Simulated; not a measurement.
# O_i (4-fold void) (+1) in a 80-atom cell of In2O3 (R-3c), part 2 of 2

Aim: the structure, spin and electronic states of O_i (4-fold void) in In2O3 (R-3c) with charge +1. The model is a cell of 80 host atoms with 1 O put in.

Plane-wave PAW DFT, r2SCAN; relaxation and single points of a defect supercell at fixed charge in a uniform background.

So far. Step 2 (Relaxation, r2SCAN): Among the atoms that came to bonding distance: O6–O81 1.37 Å (from 1.93).

## Step 3: Levels and charges at this geometry

Level of this step: plane-wave PAW DFT, r2SCAN; single point of a charged defect supercell on the structure relaxed with r2SCAN; PAW set soft_1.

The relaxed structure is kept and the sampling changed to a 2×2×2 shifted mesh. This run also reports how far each state near the gap is spread, and the spin density at the nuclei.

The sampling is now a 2×2×2 shifted mesh.

Input file qp1_M1.point/input.yaml:

```yaml
crystal:
  checkpoint: "../qp1_M1.relax.run"
  host: checkpoint
total_charge: 1
basis:
  ecutwfc: 500
  xc_grid: 2
hamiltonian:
  xc: r2scan
  pseudopotentials: { kind: paw, paw: { folder: soft_1 } }
kpoints:
  mp_grid: { grid: [2, 2, 2], shift: [0.5, 0.5, 0.5] }
magnetization:
  spin_polarized: true
  initial_magnetization: 1
  spin_locking: { lock_magnetization: hard }
scf:
  occupations: { method: fermi_dirac, width: 0.01 }
  max_iter: 100
output:
  forces: true
  eigenvalues: true
  charged_corrections:
    epsilon: [5.22, 5.22, 4.98]
    static_epsilon: [12.14, 12.14, 15.15]
    defect_position: [0.232823, 0.310221, 0.176441]
  eigenstates: { localisation: true }
  populations: true
  efg: {}
checkpoint:
  read: "../qp1_M1.relax.run"
  write: "../qp1_M1.point.run"
  compress: false
  write_wavefunctions: false
  write_every: 100000
```

Command:

```sh
$ dft run input.yaml --threads 10 --pin off --max-ram 37683MiB --backend cuda --events-out ev --progress --plain --runs-dir out
```

Numbers of over 12 decimals in the logs are rounded to 6 here.

Log:

```text
[...]
crystal.checkpoint: the structure is that of <dir>, a `relax` run, at its step 12: its result, under r2scan at a charge of 1 e; 81 atoms read, 0 with a starting moment; crystal.structure_sha256 for this input is
In: output.efg is read without spin–orbit coupling, which moves field gradients at and beside such atoms by some per cent and up to a factor of two; PAW files take it under magnetization.noncollinear and magnetization.spin_orbit
[...]
GPU FFT provider: cuFFT
GPU libraries: cuBLAS 13.8.2, cuFFT 12.4.0, cuSOLVER 12.3.4
Crystal: 81 atoms, lattice volume = 1020.616 Å³
Basis set: ecut = 500 eV, 25859 PW (Γ), exchange–correlation on 180×180×180 points (8 copies of the dense FFT grid, shifted against one another)
Bands: 436, of which v1, the nominal top of the filled ones, is band 355 counted from 1 (354 counted from 0)
Symmetry: 1 space group operations
[...]
k-points: 4 of 8 (time reversal used)
[...]
Stability of the state it starts from, as read at its close in the collinear treatment: not read, because the mixer in use, unlike msr1, does not test its closes by its own steps (another_mixer); its run was given moments
Starting moments: Σ|m| = 1 μB on 81 of 81 sites; this step starts from the density that it was given
[...]
GPU buffer pool allocated for 729000 grid points (all kernels)
[...]
SCF iter   9: F=-207466.799415 eV  HF=-207466.799415 eV  |F-HF|=3.26e-9  |Δ(HF+E_count)|=   5.30e-9  Δρ=8.75e-7 (↑8.15e-7 ↓8.75e-7)  dr2=1.71e-8  dr2_τ=2.80e-10  dr2_m=1.06e-10  M=1.000 μB ∫|m|=1.136 μB  ethr=9.81e-12  ⟨swp⟩=3.0  Hψ=9192  notcnv=0
SCF 1 converged in 9 iterations: F = -207466.799415 eV  dr2 = 1.71e-8
[...]
this state was not tested for a lower state beside it, because the mixer in use, unlike msr1, does not test its closes by its own steps (another_mixer; see scf.mixing.algorithm and scf.lower_state_search)
SCF converged after 9 iterations
Magnetization: 1.0000 μB (355.0000 up, 354.0000 down)
Absolute magnetization: 1.1372 μB (∫|ρ↑−ρ↓|, with the PAW one-centre terms)
[...]
Per-site moments (μB) at R_I (Å): [(-9.717737038361476e-5, 0.877963), (7.76187164772138e-5, 0.877030), (0.000742219, 0.871936), [... 78 left out ...]
Free energy (F): -207466.799415 eV
[...]
Internal energy: -207466.799415 eV  (E = F + TS)
E sigma→0 (E₀):  -207466.799415 eV
Fermi energy:    9.025522 (↑ 9.714497, ↓ 9.025522) eV
[...]
--- Forces (eV/Å), atoms counted from 1 ---
  atom   1  In    -0.00338464     0.00401190    -0.00279344
  atom   2  In     0.00085676     0.00026733     0.00071684
  atom   3  In     0.00413599     0.00099737     0.00122236
  [... 1 atom left out ...]
  atom   5  O     -0.00749308    -0.02483931    -0.00009167
  atom   6  O      0.00175604     0.01099148    -0.01124027
  atom   7  O      0.02807614    -0.00495073     0.00644052
  [... 1 atom left out ...]
  atom   9  O     -0.02039567    -0.00280685     0.00703770
  atom  10  O      0.00919308    -0.02147268     0.00185678
  [... 1 atom left out ...]
  atom  12  In     0.00024716    -0.00263956     0.00380751
  [... 11 atoms left out ...]
  atom  24  In     0.00116608     0.00052543     0.00222047
  [... 56 atoms left out ...]
  atom  81  O     -0.01066532     0.00715626     0.01324854
  max |Σ_I F_I| component: 6.01e-4 eV/Å
--- PAW observables at the nuclei: V_zz in 10²¹ V/m², potentials from the cell's mean, atoms counted from 1 ---
  atom   1  In V_zz =    +5.230070   η = 0.1784   by run symmetry: allowed
            electrostatic potential = -7942.407211 V   contact ρ = 1198054.458790 e/Å³   contact ρ_s (e/Å³): all electrons -0.078613, valence -0.075000
  [... 2 lines on atoms farther from the defect left out ...]
  atom   3  In V_zz =    +7.497993   η = 0.3963   by run symmetry: allowed
[...]
atom   5  O  V_zz =    -4.347941   η = 0.9407   by run symmetry: allowed
[...]
atom   6  O  V_zz =   +23.117726   η = 0.9286   by run symmetry: allowed
[...]
atom   7  O  V_zz =    -4.801878   η = 0.3842   by run symmetry: allowed
[...]
atom   9  O  V_zz =    -4.053733   η = 0.7239   by run symmetry: allowed
[...]
atom  10  O  V_zz =    -4.214837   η = 0.6965   by run symmetry: allowed
[...]
atom  12  In V_zz =    +9.020297   η = 0.2462   by run symmetry: allowed
[...]
atom  24  In V_zz =    +4.227149   η = 0.2362   by run symmetry: allowed
[...]
atom  81  O  V_zz =   +23.183452   η = 0.9382   by run symmetry: allowed
[...]
F Makov-Payne    = n/a  (the rows are of the electrons' constant alone; dft place-levels tells what screens the charge)
[...]
--- Band table (eV; the first three rows and the last of 8) ---
[...]
[... further k-points left out ...]
--- Löwdin populations: 81 sites ---
  site symbol       q [e]    m [muB]
     0     In     11.7291    -0.0019
     1     In     11.7310    -0.0002
     2     In     11.7237    -0.0079
  [... 1 atom left out ...]
     4      O      6.7847     0.0001
     5      O      6.2141     0.4109
     6      O      6.7776     0.0224
  [... 1 atom left out ...]
     8      O      6.7702     0.0206
     9      O      6.7791    -0.0003
  [... 1 atom left out ...]
    11     In     11.7351    -0.0057
  [... 11 atoms left out ...]
    23     In     11.7320    -0.0011
  [... 56 atoms left out ...]
    80      O      6.2155     0.4080
  spilling = 0.003665 (of n_electrons = 709.000000)
```

It took 18 s on 1 × NVIDIA H100 80GB HBM3 with 10 threads of AMD EPYC 7R13 (Zen 3), shared host; peak memory 3.4 GiB; 2.1 min of CPU time.

In the SCF lines HF is the Harris–Foulkes energy and dr2 the Hartree energy of the density residual, in eV; the loop may stop once dr2 is under the threshold and the program's other checks hold. Hψ counts applications of the Hamiltonian.

Under r2SCAN at a 2×2×2 shifted mesh the largest force component on this structure is 0.03 eV/Å.

States next to the filling edge at the first k-point, on the run's own zero (eigenstates.tsv). The participation number counts the atoms that a state is spread over, of 81; bands count from 0.

```tsv
spin	band	energy (eV)	occupation	participation	largest share on	share
down	348	8.498	1.00	43.6	O40	0.04
down	349	8.510	1.00	42.4	O35	0.04
down	350	8.541	1.00	43.3	O68	0.05
down	351	8.549	1.00	42.1	O27	0.04
down	352	8.555	1.00	37.7	O28	0.05
down	353	8.682	1.00	11.9	O81	0.19
down	354	9.331	0.00	3.7	O6	0.37
down	355	10.853	0.00	79.9	In12	0.02
down	356	12.653	0.00	79.6	In11	0.02
down	357	13.871	0.00	58.7	In11	0.05
down	358	13.905	0.00	65.8	In24	0.03
up	349	8.493	1.00	44.3	O25	0.04
up	350	8.507	1.00	41.5	O39	0.04
up	351	8.514	1.00	38.7	O27	0.06
up	352	8.539	1.00	44.8	O59	0.04
up	353	8.551	1.00	35.0	O28	0.05
up	354	8.576	1.00	35.7	O68	0.05
up	355	10.846	0.00	79.9	In11	0.02
up	356	12.643	0.00	79.5	In11	0.02
up	357	13.844	0.00	57.6	In11	0.05
up	358	13.870	0.00	62.8	O6	0.03
up	359	13.943	0.00	71.4	In4	0.03
```

Under r2SCAN at the first k-point of a 2×2×2 shifted mesh, the highest filled state is spin down, spread over 12 of 81 atoms, and the lowest empty one, 0.65 eV above it, is spin down, spread over 4 of 81 atoms.

Valence electrons by atom (Löwdin), nearest atoms first, with the excess over far atoms of the same element, which can also hold differences between inequivalent host sites (the log counts sites from 0):

```tsv
atom	distance from the centre (Å)	electrons	excess
O81	1.22	6.216	-0.564
O9	1.97	6.770	-0.010
O5	2.03	6.785	0.005
In3	2.12	11.724	-0.007
In1	2.48	11.729	-0.002
In24	2.51	11.732	0.001
O6	2.55	6.214	-0.566
In12	2.78	11.735	0.004
```

The largest moments in the atoms' spheres: O6 0.27, O81 0.27, O29 0.03, O8 0.02, O55 0.02, O7 0.02 μB.

Isotropic hyperfine couplings from the contact spin densities (Fermi contact term with core polarisation, no dipolar part), the largest:

```tsv
atom	isotope	distance from the centre (Å)	contact spin density (e/Å³)	A (MHz)
In12	115In	2.78	-0.356	-52.0
In11	115In	3.71	-0.349	-51.0
In3	115In	2.12	-0.335	-48.9
In44	115In	3.54	-0.319	-46.6
O6	17O	2.55	0.488	-43.9
O81	17O	1.22	0.484	-43.5
In23	115In	3.99	-0.0939	-13.7
In21	115In	4.59	-0.0893	-13.0
In54	115In	6.17	-0.0861	-12.6
In22	115In	3.92	-0.0846	-12.4
```

From the caveats of place-levels on the r2SCAN run of this state at a 2×2×2 shifted mesh, each cut to its opening words:

- charge +1 (1 μB): its displacements don't fall off away from the defect: farther atoms stand 0.026 Å off the host's places
- charge +1 (1 μB): flagged: stability check not made

## Step 4: Outcome

| Property | Result |
| --- | --- |
| charge | +1 |
| total moment | 1.00 μB, locked in the input |
| energy gained in the first finished relaxation of this state as set up | 4.16 eV, from the start as set up |
| largest displacement from the places given at the start | 1.22 Å |
| neighbours of O81 | O 1.37, In 2.20, In 2.37, O 2.58, In 2.59, O 2.77, O 2.79 Å |
| correction by place-levels, image charge and alignment (r2SCAN) | 0.25 eV |
| highest filled state at the first k-point | spin down, spread over 12 of 81 atoms |
| lowest empty state at the first k-point | 0.65 eV above it, spin down, spread over 4 of 81 atoms |
| largest moment in an atom's sphere | 0.27 μB on O6; 1 other comes within a tenth of that |
| largest contact hyperfine coupling | -52 MHz (115In, In12) |

In words: At charge +1 the cell relaxes by 4.16 eV from its start (a figure that depends in part on that start) in its first finished relaxation; after the last one (r2SCAN) atoms stand up to 1.22 Å from the places given at the start; at the first k-point the highest filled state is spread over 12 of 81 atoms and the lowest empty one lies 0.65 eV above it. place-levels (r2SCAN) holds charge +1 at 1 μB, and puts (+1/0) at 0.40 eV above the valence top, with a gap of 1.80 eV. The energy fell by 4.155 eV from the randomly displaced start; against the sites as typed, O81 ends farthest off, by 1.22 Å, once the mean shift is taken out. O81 ends 1.22 Å from where it was put, so the defect's name tells the start alone. Against a neutral run at the same places, place-levels reads the difference in charge as narrow (0.49 Å where it is widest against the cell, wide from 1.57 Å); the carrier so read can be that of either run. Keep in mind: r2SCAN makes the gap too small and tends to spread out bound carriers; spin–orbit coupling, which can matter with heavy atoms, is left out.

[Logs are printed without paths, hosts, clocks, repeated set-up lines and the standing remarks that a program may print on its own settings, such as how far it seeks lower states.]

[Hosts, paths, dates, database ids (printed as entryN), source tags and the programs' standing remarks are cut or masked in the printed files.]

[A defect's name tells the site on which it was built; relaxed atoms can leave that site.]

[For some hosts the program warned that the k-mesh of the response run may be too coarse for force constants and the static dielectric constant; such warnings are not shown here.]
